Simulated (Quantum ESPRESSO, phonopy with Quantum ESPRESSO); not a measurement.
# MgS (Niningerite): two roads to the force constants, part 2 of 4

Aim: phonons of MgS (Niningerite) by perturbation theory and by displaced supercells.

Quantum ESPRESSO 7.5; DFT LDA, scalar-relativistic, plane waves, PseudoDojo norm-conserving pseudopotentials.

So far. Step 2 (A first look): A gap of 2.6 eV opens on this mesh, so the crystal is taken as an insulator; the start stands at -3.1 GPa. Step 4 (Self-consistent run for the response): The cell stands at -0.015 GPa, close enough for phonons. The relaxed cell has a = 5.132 Å (conventional setting).

**5. Linear response on the mesh**

Linear response treats each wavevector in the unit cell, with no supercell; the 2×2×2 mesh fixes the range of the force constants to be had.

ph.in

```
phonons
 &inputph
    prefix='x',
    outdir='./tmp',
    fildyn='x.dyn',
    tr2_ph=1.0d-18,
    epsil=.true.,
    ldisp=.true.,
    nq1=2,
    nq2=2,
    nq3=2,
 /
```

Launch:

```bash
$ OMP_NUM_THREADS=1 mpirun -n 2 ph.x -nk 2 -in ph.in > ph.out
```

Numbers of over 12 decimals in the logs are rounded to 6 here.

Output:

```text
[banners, grids, parts of the stress and lines that vanish by symmetry left out]
[banner, memory and clock lines left out]
Program PHONON v.7.5

     ./tmp/x.save/

     IMPORTANT: XC functional enforced from input :
     Exchange-correlation= PW
                           (   1   4   0   0   0   0   0)
     Any further DFT definition will be discarded
     Please, verify this is what you really want

     G-vector sticks info

     Reading collected, re-writing distributed wavefunctions in ./tmp/

     Dynamical matrices for ( 2, 2, 2)  uniform grid of q-points
     (   3 q-points):
       N         xq(1)         xq(2)         xq(3)
       1   0.000000000   0.000000000   0.000000000
       2   0.353553391  -0.353553391   0.353553391
       3   0.000000000  -0.707106781   0.000000000

     Number and degeneracy of irreps per q-point
       N         xq(1)         xq(2)         xq(3)   N irreps
       1   0.000000000   0.000000000   0.000000000       2
        3   3
       2   0.353553391  -0.353553391   0.353553391       4
        1   2   1   2
       3   0.000000000  -0.707106781   0.000000000       4
        1   1   2   2

     Calculation of q =    0.0000000   0.0000000   0.0000000

     phonons

     bravais-lattice index     =            0
     lattice parameter (alat)  =       6.8581  a.u.
     unit-cell volume          =     228.0874 (a.u.)^3
     number of atoms/cell      =            2
     number of atomic types    =            2
     kinetic-energy cut-off    =      84.0000  Ry
     charge density cut-off    =     336.0000  Ry
     convergence threshold     =      1.0E-18
     beta                      =       0.7000
     number of iterations used =            4
     Exchange-correlation= PW
                           (   1   4   0   0   0   0   0)

     celldm(1)=    6.85813  celldm(2)=    0.00000  celldm(3)=    0.00000
     celldm(4)=    0.00000  celldm(5)=    0.00000  celldm(6)=    0.00000

     crystal axes: (cart. coord. in units of alat)
               a(1) = ( -0.7071  0.0000  0.7071 )
               a(2) = (  0.0000  0.7071  0.7071 )
               a(3) = ( -0.7071  0.7071  0.0000 )

     reciprocal axes: (cart. coord. in units 2 pi/alat)
               b(1) = ( -0.7071 -0.7071  0.7071 )
               b(2) = (  0.7071  0.7071  0.7071 )
               b(3) = ( -0.7071  0.7071 -0.7071 )

     Atoms inside the unit cell:

     Cartesian axes

     site n.  atom      mass           positions (alat units)
        1  Mg     24.3050   tau(    1) = (    0.00000    0.00000    0.00000  )
        2  S      32.0600   tau(    2) = (   -0.70711    0.70711    0.70711  )

     Computing dynamical matrix for
                    q = (   0.0000000   0.0000000   0.0000000 )

     49 Sym.Ops. (with q -> -q+G )

     G cutoff =  400.3045  (  23589 G-vectors)     FFT grid: ( 45, 45, 45)
     number of k points=    16

     PseudoPot. # 1 for Mg read from file:
     ./pseudo/Mg.upf
     Pseudo is Norm-conserving, Zval = 10.0

     PseudoPot. # 2 for S  read from file:
     ./pseudo/S.upf
     Pseudo is Norm-conserving + core correction, Zval =  6.0

     Mode symmetry, O_h (m-3m)  point group:

     Electric field:
     Dielectric constant
     Born effective charges in two ways

     Atomic displacements:
     There are    2 irreducible representations

     Representation     1      3 modes -  To be done

     Representation     2      3 modes -  To be done

     Alpha used in Ewald sum =   2.8000

     Electric Fields Calculation

      iter #   1   av.it.:   6.8
      thresh= 1.000E-02 alpha_mix =  0.700 |ddv_scf|^2 =  1.791E-07

      [... iterations left out ...]
      iter #   7   av.it.:  13.1
      thresh= 4.695E-10 alpha_mix =  0.700 |ddv_scf|^2 =  2.675E-19

     End of electric fields calculation

          Dielectric constant in cartesian axis

          (       5.855341357      -0.000000000       0.000000000 )
          (      -0.000000000       5.855341357       0.000000000 )
          (       0.000000000       0.000000000       5.855341357 )

          Effective charges (d Force / dE) in cartesian axis without acoustic sum rule applied (asr)

           atom    1  Mg    Mean Z*:        2.30051
      Ex  (        2.30051        0.00000        0.00000 )
      Ey  (        0.00000        2.30051       -0.00000 )
      Ez  (        0.00000       -0.00000        2.30051 )
           atom    2  S     Mean Z*:       -2.38300
      Ex  (       -2.38300       -0.00000       -0.00000 )
      Ey  (        0.00000       -2.38300        0.00000 )
      Ez  (       -0.00000       -0.00000       -2.38300 )

          Effective charges Sum: Mean:       -0.08250
             -0.08250        0.00000       -0.00000
              0.00000       -0.08250       -0.00000
             -0.00000       -0.00000       -0.08250

          Effective charges (d Force / dE) in cartesian axis with asr applied:
           atom    1  Mg    Mean Z*:        2.34176
      E*x (        2.34176        0.00000        0.00000 )
      E*y (        0.00000        2.34176       -0.00000 )
      E*z (        0.00000       -0.00000        2.34176 )
           atom    2  S     Mean Z*:       -2.34176
      E*x (       -2.34176       -0.00000       -0.00000 )
      E*y (       -0.00000       -2.34176        0.00000 )
      E*z (       -0.00000        0.00000       -2.34176 )

     Representation #   1 modes #   1   2   3

     Self-consistent Calculation

      iter #   1   av.it.:   6.6
      thresh= 1.000E-02 alpha_mix =  0.700 |ddv_scf|^2 =  1.190E-07

      [... iterations left out ...]
      iter #   7   av.it.:  13.2
      thresh= 3.770E-10 alpha_mix =  0.700 |ddv_scf|^2 =  2.001E-19

     End of self-consistent calculation

     Convergence has been achieved

     Representation #   2 modes #   4   5   6

     Self-consistent Calculation

      iter #   1   av.it.:   8.7
      thresh= 1.000E-02 alpha_mix =  0.700 |ddv_scf|^2 =  1.679E-06

      [... iterations left out ...]
      iter #   8   av.it.:  13.5
      thresh= 3.213E-10 alpha_mix =  0.700 |ddv_scf|^2 =  3.446E-21

     End of self-consistent calculation

     Convergence has been achieved

     Number of q in the star =    1
     List of q in the star:
          1   0.000000000   0.000000000   0.000000000

          Dielectric constant in cartesian axis

          (       5.855341357      -0.000000000       0.000000000 )
          (      -0.000000000       5.855341357       0.000000000 )
          (       0.000000000       0.000000000       5.855341357 )

          Effective charges (d Force / dE) in cartesian axis without acoustic sum rule applied (asr)

           atom    1  Mg    Mean Z*:        2.30051
      Ex  (        2.30051        0.00000        0.00000 )
      Ey  (        0.00000        2.30051       -0.00000 )
      Ez  (        0.00000       -0.00000        2.30051 )
           atom    2  S     Mean Z*:       -2.38300
      Ex  (       -2.38300       -0.00000       -0.00000 )
      Ey  (        0.00000       -2.38300        0.00000 )
      Ez  (       -0.00000       -0.00000       -2.38300 )

          Effective charges Sum: Mean:       -0.08250
             -0.08250        0.00000       -0.00000
              0.00000       -0.08250       -0.00000
             -0.00000       -0.00000       -0.08250

          Effective charges (d Force / dE) in cartesian axis with asr applied:
           atom    1  Mg    Mean Z*:        2.34176
      E*x (        2.34176        0.00000        0.00000 )
      E*y (        0.00000        2.34176       -0.00000 )
      E*z (        0.00000       -0.00000        2.34176 )
           atom    2  S     Mean Z*:       -2.34176
      E*x (       -2.34176       -0.00000       -0.00000 )
      E*y (       -0.00000       -2.34176        0.00000 )
      E*z (       -0.00000        0.00000       -2.34176 )

          Effective charges (d P / du) in cartesian axis

           atom      1Mg
      Px  (        2.30053       -0.00000        0.00000 )
      Py  (       -0.00000        2.30053        0.00000 )
      Pz  (        0.00000        0.00000        2.30053 )
           atom      2S
      Px  (       -2.38301        0.00000       -0.00000 )
      Py  (        0.00000       -2.38301        0.00000 )
      Pz  (       -0.00000        0.00000       -2.38301 )

     Diagonalizing the dynamical matrix

     q = (    0.000000000   0.000000000   0.000000000 )

 **************************************************************************
     freq (    1) =       0.080450 [THz] =       2.683522 [cm-1]
     freq (    2) =       0.080450 [THz] =       2.683522 [cm-1]
     freq (    3) =       0.080450 [THz] =       2.683522 [cm-1]
     freq (    4) =       7.524202 [THz] =     250.980350 [cm-1]
     freq (    5) =       7.524202 [THz] =     250.980350 [cm-1]
     freq (    6) =       7.524202 [THz] =     250.980350 [cm-1]
 **************************************************************************

     Mode symmetry, O_h (m-3m)  point group:

     freq (   1-   3) =          2.7  [cm-1]   --> T_1u G_15  G_4- I
     freq (   4-   6) =        251.0  [cm-1]   --> T_1u G_15  G_4- I

     Calculation of q =    0.3535534  -0.3535534   0.3535534
     [... set-up and bands at k+q left out ...]

     Mode symmetry, D_3d (-3m)  point group:

     Atomic displacements:
     There are    4 irreducible representations

     Representation     1      1 modes -  To be done

     Representation     2      2 modes -  To be done

     Representation     3      1 modes -  To be done

     Representation     4      2 modes -  To be done

     Message from routine init_vloc:
     Interpolation table for Vloc re-allocated

     Alpha used in Ewald sum =   2.8000

     Representation #   1 mode #   1

     Self-consistent Calculation

      iter #   1   av.it.:   6.6
      thresh= 1.000E-02 alpha_mix =  0.700 |ddv_scf|^2 =  5.892E-05

      [... iterations left out ...]
      iter #   9   av.it.:  10.6
      thresh= 2.020E-10 alpha_mix =  0.700 |ddv_scf|^2 =  9.558E-21

     End of self-consistent calculation

     Convergence has been achieved

     Representation #   2 modes #   2   3

     Self-consistent Calculation

[...]
[... iterations left out ...]
[...]
End of self-consistent calculation

     Convergence has been achieved

     Representation #   3 mode #   4

     Self-consistent Calculation

[...]
[... iterations left out ...]
[...]
End of self-consistent calculation

     Convergence has been achieved

     Representation #   4 modes #   5   6

     Self-consistent Calculation

[...]
[... iterations left out ...]
[...]
End of self-consistent calculation

     Convergence has been achieved

     Number of q in the star =    4
     List of q in the star:
          1   0.353553391  -0.353553391   0.353553391
          2   0.353553391   0.353553391  -0.353553391
          3  -0.353553391  -0.353553391  -0.353553391
          4   0.353553391  -0.353553391  -0.353553391

     Diagonalizing the dynamical matrix

     q = (    0.353553391  -0.353553391   0.353553391 )

 **************************************************************************
     freq (    1) =       5.517899 [THz] =     184.057304 [cm-1]
     freq (    2) =       5.517899 [THz] =     184.057304 [cm-1]
     freq (    3) =       6.288651 [THz] =     209.766829 [cm-1]
     freq (    4) =       6.288651 [THz] =     209.766829 [cm-1]
     freq (    5) =       8.968847 [THz] =     299.168545 [cm-1]
     freq (    6) =      11.020690 [THz] =     367.610645 [cm-1]
 **************************************************************************

     Mode symmetry, D_3d (-3m)  point group:

     freq (   1-   2) =        184.1  [cm-1]   --> E_g  L_3
     freq (   3-   4) =        209.8  [cm-1]   --> E_u  L_3'
     freq (   5-   5) =        299.2  [cm-1]   --> A_1g L_1
     freq (   6-   6) =        367.6  [cm-1]   --> A_2u L_2'

     Calculation of q =    0.0000000  -0.7071068   0.0000000
     [... set-up and bands at k+q left out ...]

     Mode symmetry, D_4h(4/mmm) point group:

     Atomic displacements:
     There are    4 irreducible representations

     Representation     1      1 modes -  To be done

     Representation     2      1 modes -  To be done

     Representation     3      2 modes -  To be done

     Representation     4      2 modes -  To be done

     Alpha used in Ewald sum =   2.8000

     Representation #   1 mode #   1

     Self-consistent Calculation

[...]
[... iterations left out ...]
[...]
End of self-consistent calculation

     Convergence has been achieved

     Representation #   2 mode #   2

     Self-consistent Calculation

[...]
[... iterations left out ...]
[...]
End of self-consistent calculation

     Convergence has been achieved

     Representation #   3 modes #   3   4

     Self-consistent Calculation

      iter #   1   av.it.:   6.7
      thresh= 1.000E-02 alpha_mix =  0.700 |ddv_scf|^2 =  7.377E-07

      [... iterations left out ...]
      iter #   8   av.it.:  12.8
      thresh= 1.153E-10 alpha_mix =  0.700 |ddv_scf|^2 =  1.431E-20

     End of self-consistent calculation

     Convergence has been achieved

     Representation #   4 modes #   5   6

     Self-consistent Calculation

      iter #   1   av.it.:   8.7
      thresh= 1.000E-02 alpha_mix =  0.700 |ddv_scf|^2 =  5.879E-06

      [... iterations left out ...]
      iter #   8   av.it.:  13.1
      thresh= 7.412E-10 alpha_mix =  0.700 |ddv_scf|^2 =  2.385E-20

     End of self-consistent calculation

     Convergence has been achieved

     Number of q in the star =    3
     List of q in the star:
          1   0.000000000  -0.707106781   0.000000000
          2  -0.707106781   0.000000000  -0.000000000
          3  -0.000000000  -0.000000000   0.707106781

     Diagonalizing the dynamical matrix

     q = (    0.000000000  -0.707106781   0.000000000 )

 **************************************************************************
     freq (    1) =       3.738985 [THz] =     124.719131 [cm-1]
     freq (    2) =       3.738985 [THz] =     124.719131 [cm-1]
     freq (    3) =       5.550090 [THz] =     185.131083 [cm-1]
     freq (    4) =       8.314615 [THz] =     277.345694 [cm-1]
     freq (    5) =       8.314615 [THz] =     277.345694 [cm-1]
     freq (    6) =       9.391316 [THz] =     313.260585 [cm-1]
 **************************************************************************

     Mode symmetry, D_4h(4/mmm) point group:

     freq (   1-   2) =        124.7  [cm-1]   --> E_u  X_5' M_5'
     freq (   3-   3) =        185.1  [cm-1]   --> A_2u X_4' M_4'
     freq (   4-   5) =        277.3  [cm-1]   --> E_u  X_5' M_5'
     freq (   6-   6) =        313.3  [cm-1]   --> A_2u X_4' M_4'
```

Elapsed: 4.8 min, on 2 MPI ranks of Intel Xeon Platinum 8375C at 2.90GHz (Ice Lake), shared host; 9.7 min of CPU time.

Numbers from this step:

```
miss of the charge sum rule                                        : 0.08249 e
largest acoustic frequency at the zone centre before the sum rule  : 2.68 cm⁻¹
highest optical zone-centre mode (no LO-TO term)                   : 251.0 cm⁻¹
lowest optical zone-centre mode                                    : 251.0 cm⁻¹
mean high-frequency dielectric constant                            : 5.855
largest Born charge in size (third of the trace)                   : 2.383 e
lowest mode on the q mesh (acoustic ones at the zone centre apart) : 124.7 cm⁻¹
```

Frequencies (cm⁻¹) at each irreducible wavevector; negative means imaginary. Frequencies by wavevector:

```tsv
q (fractions)	star	mode 1	mode 2	mode 3	mode 4	mode 5	mode 6
0 0 0	1	2.68	2.68	2.68	251	251	251
0 0 -0.5	4	184.1	184.1	209.8	209.8	299.2	367.6
0 -0.5 -0.5	3	124.7	124.7	185.1	277.4	277.4	313.3
```

Born charge (rows field, columns displacement), before the sum rule (e), principal values of the symmetric part by kind of site:

```tsv
atom	atoms with these values	low	middle	high	mean
Mg1	1	2.30	2.30	2.30	2.30
S2	1	-2.38	-2.38	-2.38	-2.38
```

In full for S2:

```
-2.38  0.00  0.00
 0.00 -2.38  0.00
 0.00  0.00 -2.38
```

High-frequency dielectric tensor:

```
5.86 0.00 0.00
0.00 5.86 0.00
0.00 0.00 5.86
```

The acoustic modes at Γ come out as far as 2.7 cm⁻¹ from zero, where they should vanish, a small numerical error; the Born charges miss their sum rule by 0.082 e, too much: mesh or cutoff is short for the field response.

**6. Fourier transform to real space**

The dynamical matrices of the mesh are Fourier-transformed to force constants in real space, after the long-range dipole part is taken out.

q2r.in

```
 &input
    fildyn='x.dyn',
    zasr='simple',
    flfrc='x.fc',
 /
```

Launch:

```bash
$ q2r.x < q2r.in > q2r.out
```

Output:

```text
[banners, grids, parts of the stress and lines that vanish by symmetry left out]
[banner, memory and clock lines left out]
Program Q2R v.7.5

  reading grid info from file x.dyn0

  reading force constants from file x.dyn1
 macroscopic fields = T
   5.85534  -0.00000   0.00000
  -0.00000   5.85534   0.00000
[...]
na=            1
[...]
na=            2
[...]
0.00000  -2.38300   0.00000
  -0.00000  -0.00000  -2.38300
  alpha Ewald:    1.191382
  nqs=            1
 q=   0.00000000  0.00000000  0.00000000
  reading force constants from file x.dyn2
  alpha Ewald:    1.191382
  nqs=            4
 q=   0.35355339 -0.35355339  0.35355339
[...]
reading force constants from file x.dyn3
  alpha Ewald:    1.191382
  nqs=            3
[...]
q=  -0.70710678  0.00000000 -0.00000000
 q=  -0.00000000 -0.00000000  0.70710678

      q-space grid ok, #points =    8

      fft-check warning: sum of imaginary terms = 2.264102E-09
```

Wall time 0.62 s (1 thread).

**7. Interpolated phonon bands**

From the force constants any wavevector is cheap; points of the mesh come back as solved, but for the sum rule and, in polar crystals, the LO-TO term at Γ; the rest is interpolation.

matdyn.in

```
 &input
    asr='simple',
    flfrc='x.fc',
    flfrq='x.freq',
    flvec='x.modes',
    q_in_band_form=.true.,
    q_in_cryst_coord=.true.,
 /
8
  0.0000000   0.0000000   0.0000000  12  ! GAMMA
 -0.0000000   0.5000000   0.5000000  12  ! X
 -0.0000000   0.6250000   0.3750000   1  ! U
 -0.3750000   0.3750000   0.0000000  12  ! K
  0.0000000   0.0000000   0.0000000  12  ! GAMMA
 -0.0000000   0.5000000   0.0000000  12  ! L
 -0.2500000   0.5000000   0.2500000  12  ! W
 -0.0000000   0.5000000   0.5000000   1  ! X
```

Launch:

```bash
$ matdyn.x -in matdyn.in > matdyn.out
```

Output:

```text
[banner, memory and clock lines left out]
Program MATDYN v.7.5

 mass for atomic type   1 not given; uses mass from file x.fc
 mass for atomic type   2 not given; uses mass from file x.fc
```

Wall time 0.61 s (1 thread).

Read from the output:

```yaml
lowest_frequency_on_the_path: 0 cm⁻¹
```

Matdyn.x, sum rule simple. The phonon branches at the labelled points (cm⁻¹):

```tsv
point	branch 1	branch 2	branch 3	branch 4	branch 5	branch 6
Γ	0	0	0	251	251	402
halfway	107	107	228	272	272	321
X	125	125	185	277	277	313
halfway	127	154	184	272	281	312
U	135	180	214	257	289	307
jump to K	135	180	214	257	289	307
halfway	123	156	203	224	282	365
Γ	0	0	0	251	251	402
halfway	119	119	196	237	237	393
L	184	184	210	210	299	368
halfway	166	166	235	242	293	325
W	167	167	227	231	300	300
halfway	140	166	182	266	285	310
X	125	125	185	277	277	313
```

The phonon branches as a text plot (rows in cm⁻¹):

```
    394 |***                      ************
    377 |   *                    *            ***
    360 |    *                  *                ****
    343 |     *                *                     *
    327 |      *              *                       *
    310 |          ********* *                         **  ******
    293 |       * *      *******                 *************
    276 |     ***********    *  **              *             ***
    260 | ****  **       *  * *   *****        *            **
    243 |*        *       **   *   ********** *      ***** *
    226 |      *            *   * *          ***    ** *****
    209 |          *     *   *  **              ****
    193 |     *     ****      ** *          *               *  **
    176 |               ***** **                ******     ****
    159 |    *              **  * *        *   *      ******* *
    142 |              *  **  **          *  **              ***
    126 |   *    *********      ** *        *                  **
    109 |      **                **      * *
     92 |  *  *                   * *
     75 |    *                     *    * *
     59 |   *                       *    *
     42 | **                        *** *
     25 | *                          **
      8 |*                             *
         Γ           X  U|K            Γ         L        W     X
```

All branches are real along the path.

[end of part 2 of 4]

[Host names and launcher messages were left out of these logs when they were recorded.]

[Logs are printed without paths, hosts, clocks, repeated set-up lines and the standing remarks that a program may print on its own settings, such as how far it seeks lower states.]

[Hosts, paths, dates, database ids (printed as entryN), source tags and the programs' standing remarks are cut or masked in the printed files.]
